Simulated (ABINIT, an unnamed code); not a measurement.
# TaAlO4 (Cmmm): one start, several treatments of the self-energy

Aim: compare treatments of exchange, screening and correlation for the gap of TaAlO4 (Cmmm).

Main program and level: ABINIT 10.8.3; LDA and many-body steps on it, plane waves.

This is a report of a sequence of runs, with most program output left out.

## (1) The starting structure

Symmetry: Cmmm, No. 65, orthorhombic system. The conventional cell has a = 6.449 Å, b = 6.560 Å, c = 3.014 Å, α = 90.00°, β = 90.00°, γ = 90.00°. Nearest to Ta lie 6 O at 1.99 to 2.00 Å. Nearest to Al lie 6 O at 1.95 to 1.96 Å. O has 2 Al at 1.95 Å and 1 Ta at 1.99 Å nearest. Nearest to O lie 1 Al at 1.96 Å and 2 Ta at 2.00 Å. Farther neighbours and most contacts between anions are not listed.

The cell and positions are those that the Materials Project relaxed with its own functionals (PBE, PBE+U or r2SCAN), kept fixed. Spin-orbit coupling is left out unless a step names it.

## (2) Empty states on the mesh, 2×2×4 mesh, 131 bands

This step: ABINIT 10.8.3; DFT, LDA, plane waves, norm-conserving pseudopotentials.

The sums over transitions need many empty states on a uniform mesh; this step solves for them.

run.abi reads:

```
acell 3*1.0 Angstrom
rprim 
  3.224356000000 -3.279989000000 0.000000000000
  3.224356000000 3.279989000000 0.000000000000
  0.000000000000 0.000000000000 3.013948000000
ntypat 3
znucl 73 13 8
natom 6
typat 1 2 3 3 3 3
xred 
  0.000000000000 0.000000000000 0.000000000000
  0.500000000000 0.500000000000 0.500000000000
  0.691802000000 0.691802000000 0.000000000000
  0.798437000000 0.201563000000 0.500000000000
  0.201563000000 0.798437000000 0.500000000000
  0.308198000000 0.308198000000 0.000000000000
pp_dirpath "pseudos"
pseudos "Ta.upf, Al.upf, O.upf"
ecut 36
ngkpt 2 2 4
nshiftk 1
shiftk 0 0 0
kptopt 1
chksymbreak 0
irdden 1
istwfk *1
nband 131
prtvol 0
optdriver 6
gwr_task "HDIAGO"
paral_kgb 0
occopt 1
indata_prefix "in"
outdata_prefix "out"
tmpdata_prefix "tmp"
```

Command:

```console
$ OMP_NUM_THREADS=1 mpirun -n 4 abinit run.abi > log
```

It took 2.2 min on 4 MPI ranks of Intel Xeon Platinum 8488C (Sapphire Rapids), shared host; peak memory 4.5 GiB.

This step gave:

| Property | Result |
| --- | --- |
| gap | 1.715 eV |
| k of the valence top | 0, 0, 0 |
| k of the conduction bottom | 0, 0, 0 |
| least direct gap | 1.715 eV |
| k points computed | 9 |
| lowest point of the top converged band, above the valence top | 69.2128 eV |

On this mesh the gap is 1.715 eV.

The density comes from a self-consistent run that is not shown.

## (3) Screening, 2×2×4 mesh, 62 bands, screening to 114.3 eV

The RPA dielectric matrix is built and inverted for each q.

This step: RPA screening on LDA, plane waves, norm-conserving pseudopotentials.

run.abi: that of step 2 with these lines changed.

```diff
@@ -24,10 +24,11 @@
 chksymbreak 0
-irdden 1
 istwfk *1
-nband 131
-prtvol 0
-optdriver 6
-gwr_task "HDIAGO"
-paral_kgb 0
 occopt 1
+irdwfk 1
+optdriver 3
+nband 62
+ecuteps 4.2
+inclvkb 2
+awtr 1
+symchi 1
 indata_prefix "in"
```

The job ended after 23 s (4 MPI ranks; peak memory 0.97 GiB; 92 s of CPU time).

This step gave:

| Item | Value |
| --- | --- |
| ε∞ with local fields, on this mesh, along the program's q direction | 5.463 |
| the same without local fields | 5.856 |
| plasma frequency | 29.41 eV |
| plane waves in the screening matrix | 181 |

Local fields lower ε∞ by 7 %. On a Γ-centred mesh this coarse the value itself is usually too large, while a short band sum pulls it down.

## (4) G0W0, Godby-Needs plasmon pole

The self-energy is evaluated for the states that the input lists, and the levels follow from it, in one-shot runs by the linearised quasiparticle equation.

This step: G0W0 on LDA, plane waves, norm-conserving pseudopotentials.

run.abi: that of step 3 with these lines changed.

```diff
@@ -27,8 +27,15 @@
 irdwfk 1
-optdriver 3
+optdriver 4
 nband 62
+gwcalctyp 0
+ecutsigx 36
+symsigma 1
+nkptgw 1
+kptgw 
+  0.0000000000 0.0000000000 0.0000000000
+bdgw 
+  19 22
 ecuteps 4.2
-inclvkb 2
-awtr 1
-symchi 1
+irdscr 1
+ppmodel 1
 indata_prefix "in"
```

It took 3.9 s on 4 MPI ranks; peak memory 0.66 GiB; 15 s of CPU time.

This step gave:

```yaml
g0w0_gap_on_the_points_computed: 3.635 eV
starting_gap_on_the_mesh: 1.715 eV
k_of_the_valence_top: 0, 0, 0
k_of_the_conduction_bottom: 0, 0, 0
z_at_the_valence_top: 0.783
z_at_the_conduction_bottom: 0.828
least_direct_g0w0_gap_on_the_computed_points: 3.635 eV
```

The gap on the mesh goes from 1.72 eV to 3.63 eV, a correction of +1.92 eV.

## (5) G0W0, von der Linden-Horsch plasmon pole

run.abi: that of step 4 with these lines changed.

```diff
@@ -39,3 +39,3 @@
 irdscr 1
-ppmodel 1
+ppmodel 3
 indata_prefix "in"
```

Wall time 3.7 s (4 MPI ranks); peak memory 0.67 GiB.

Numbers from this step:

- G0W0 gap on the points computed: 3.654 eV
- starting gap on the mesh: 1.715 eV
- k of the valence top: 0, 0, 0
- k of the conduction bottom: 0, 0, 0
- Z at the valence top: 0.844
- Z at the conduction bottom: 0.879
- least direct G0W0 gap on the computed points: 3.654 eV

Against G0W0 in ABINIT (2×2×4 mesh, 62 bands, screening to 114.3 eV, Godby-Needs plasmon pole), the gap moves by +0.019 eV.

## (6) G0W0, Engel-Farid plasmon pole

run.abi: that of step 5 with these lines changed.

```diff
@@ -39,3 +39,3 @@
 irdscr 1
-ppmodel 3
+ppmodel 4
 indata_prefix "in"
```

Run time: 3.8 s. Hardware: 4 MPI ranks; peak memory 0.68 GiB.

This step gave:

```yaml
g0w0_gap_on_the_points_computed: 3.635 eV
starting_gap_on_the_mesh: 1.715 eV
k_of_the_valence_top: 0, 0, 0
k_of_the_conduction_bottom: 0, 0, 0
least_direct_g0w0_gap_on_the_computed_points: 3.635 eV
```

Against G0W0 in ABINIT (2×2×4 mesh, 62 bands, screening to 114.3 eV, Godby-Needs plasmon pole), the gap moves by +0.000 eV.

## (7) One-shot Hartree-Fock

This step: one-shot Hartree-Fock on LDA, plane waves, norm-conserving pseudopotentials.

run.abi: that of step 6 with these lines changed.

```diff
@@ -28,4 +28,4 @@
 optdriver 4
-nband 62
-gwcalctyp 0
+nband 24
+gwcalctyp 5
 ecutsigx 36
@@ -37,5 +37,4 @@
   19 22
-ecuteps 4.2
-irdscr 1
-ppmodel 4
+ixc_sigma 40
+fftgw 31
 indata_prefix "in"
```

Elapsed: 3.1 s, on 4 MPI ranks; peak memory 0.37 GiB.

Numbers from this step:

- quasiparticle gap on the points computed: 12.88 eV
- starting gap on the mesh: 1.715 eV
- k of the valence top: 0, 0, 0
- k of the conduction bottom: 0, 0, 0
- least direct quasiparticle gap on the computed points: 12.88 eV

Against G0W0 in ABINIT (2×2×4 mesh, 62 bands, screening to 114.3 eV, Godby-Needs plasmon pole), the gap moves by +9.241 eV.

## (8) Screening, 2×2×4 mesh, 62 bands, screening to 114.3 eV

This step: RPA screening on LDA, plane waves, norm-conserving pseudopotentials.

run.abi: that of step 7 with these lines changed.

```diff
@@ -27,14 +27,14 @@
 irdwfk 1
-optdriver 4
-nband 24
-gwcalctyp 5
-ecutsigx 36
-symsigma 1
-nkptgw 1
-kptgw 
-  0.0000000000 0.0000000000 0.0000000000
-bdgw 
-  19 22
-ixc_sigma 40
-fftgw 31
+optdriver 3
+nband 62
+ecuteps 4.2
+inclvkb 2
+awtr 1
+symchi 1
+gwcalctyp 2
+nfreqre 16
+freqremax 40 eV
+nfreqim 8
+spmeth 1
+nomegasf 120
 indata_prefix "in"
```

Elapsed: 28 s, on 4 MPI ranks; peak memory 1.2 GiB.

This step gave:

```yaml
eps_infinity_with_local_fields_on_this_mesh_along_the_program_s_q_direction: 5.496
the_same_without_local_fields: 5.893
plasma_frequency: 29.41 eV
plane_waves_in_the_screening_matrix: 181
```

## (9) G0W0, contour deformation

This step: G0W0 on LDA, plane waves, norm-conserving pseudopotentials.

run.abi: that of step 8 with these lines changed.

```diff
@@ -27,14 +27,14 @@
 irdwfk 1
-optdriver 3
+optdriver 4
 nband 62
+gwcalctyp 2
+ecutsigx 36
+symsigma 1
+nkptgw 1
+kptgw 
+  0.0000000000 0.0000000000 0.0000000000
+bdgw 
+  19 22
 ecuteps 4.2
-inclvkb 2
-awtr 1
-symchi 1
-gwcalctyp 2
-nfreqre 16
-freqremax 40 eV
-nfreqim 8
-spmeth 1
-nomegasf 120
+irdscr 1
 indata_prefix "in"
```

Run time: 3.5 s. Hardware: 4 MPI ranks; peak memory 0.77 GiB; 13 s of CPU time.

This step gave:

```yaml
g0w0_gap_on_the_points_computed: 3.627 eV
starting_gap_on_the_mesh: 1.715 eV
k_of_the_valence_top: 0, 0, 0
k_of_the_conduction_bottom: 0, 0, 0
least_direct_g0w0_gap_on_the_computed_points: 3.627 eV
```

Against G0W0 in ABINIT (2×2×4 mesh, 62 bands, screening to 114.3 eV, Godby-Needs plasmon pole), the gap moves by −0.008 eV.

## (10) Side by side

Times are wall times on 4 MPI ranks of Intel Xeon Platinum 8488C (Sapphire Rapids), shared host, good to a factor of about two. A run's time includes the screening step that it read.

| run | mesh | bands | screening cutoff (eV) | DFT gap (eV) | gap on the mesh (eV) | direct (eV) | ε∞ used | time |
| --- | --- | --- | --- | --- | --- | --- | --- | --- |
| G0W0, Godby-Needs plasmon pole | 2×2×4 | 62 | 114.3 | 1.715 | 3.635 | 3.635 | 5.46 | 27 s |
| G0W0, von der Linden-Horsch plasmon pole | 2×2×4 | 62 | 114.3 | 1.715 | 3.654 | 3.654 | 5.46 | 27 s |
| G0W0, Engel-Farid plasmon pole | 2×2×4 | 62 | 114.3 | 1.715 | 3.635 | 3.635 | 5.46 | 27 s |
| one-shot Hartree-Fock | 2×2×4 | - | - | 1.715 | 12.876 | 12.876 | - | 3.1 s |
| G0W0, contour deformation | 2×2×4 | 62 | 114.3 | 1.715 | 3.627 | 3.627 | 5.50 | 32 s |

## (11) Outcome

```json
{
 "G0W0, Godby-Needs plasmon pole": "3.635 eV",
 "G0W0, von der Linden-Horsch plasmon pole": "3.654 eV",
 "G0W0, Engel-Farid plasmon pole": "3.635 eV",
 "one-shot Hartree-Fock": "12.876 eV",
 "G0W0, contour deformation": "3.627 eV",
 "known limits": "not at the basis limit; no spin-orbit coupling; coarse k mesh"
}
```

G0W0, von der Linden-Horsch plasmon pole: +0.019 eV against G0W0, Godby-Needs plasmon pole. G0W0, Engel-Farid plasmon pole: no change against G0W0, Godby-Needs plasmon pole. One-shot Hartree-Fock: +9.241 eV against G0W0, Godby-Needs plasmon pole. G0W0, contour deformation: −0.008 eV against G0W0, Godby-Needs plasmon pole. Bare exchange alone opens the gap to 12.88 eV; against G0W0, correlation takes back 9.24 eV. Bands and cutoff are finite, so the gap is not at the basis limit. The miss can reach some tenths of an eV and take either sign; the mesh is an error of its own. In the G0W0 runs levels were corrected at 1 k point alone, so a gap called «on the mesh» is the least over those, and an edge elsewhere would be missed. The 2×2×4 mesh is coarse for this cell, which bears on the long-range parts of exchange and screening. The many-body steps are scalar-relativistic: spin-orbit coupling is not in them.

[Paths, hosts, dates, memory and timing lines, banners, echoed tables and standing remarks are left out of the program output.]

[Logs are printed without paths, hosts, clocks, repeated set-up lines and the standing remarks that a program may print on its own settings, such as how far it seeks lower states.]

[Runs of the session that timed out or met a known fault of the program may be left out.]

[Hosts, paths, dates, database ids (printed as entryN), source tags and the programs' standing remarks are cut or masked in the printed files.]

[G0W0 gaps are taken among the corrected bands and points alone; a level outside them can change the order at an edge.]

[Where the unnamed code stands beside ABINIT at settings called matched, ABINIT's density can come from a denser mesh and the files from another edition; pairs whose starting gaps differed by over 0.03 eV were left out, so agreement reads better than it is.]
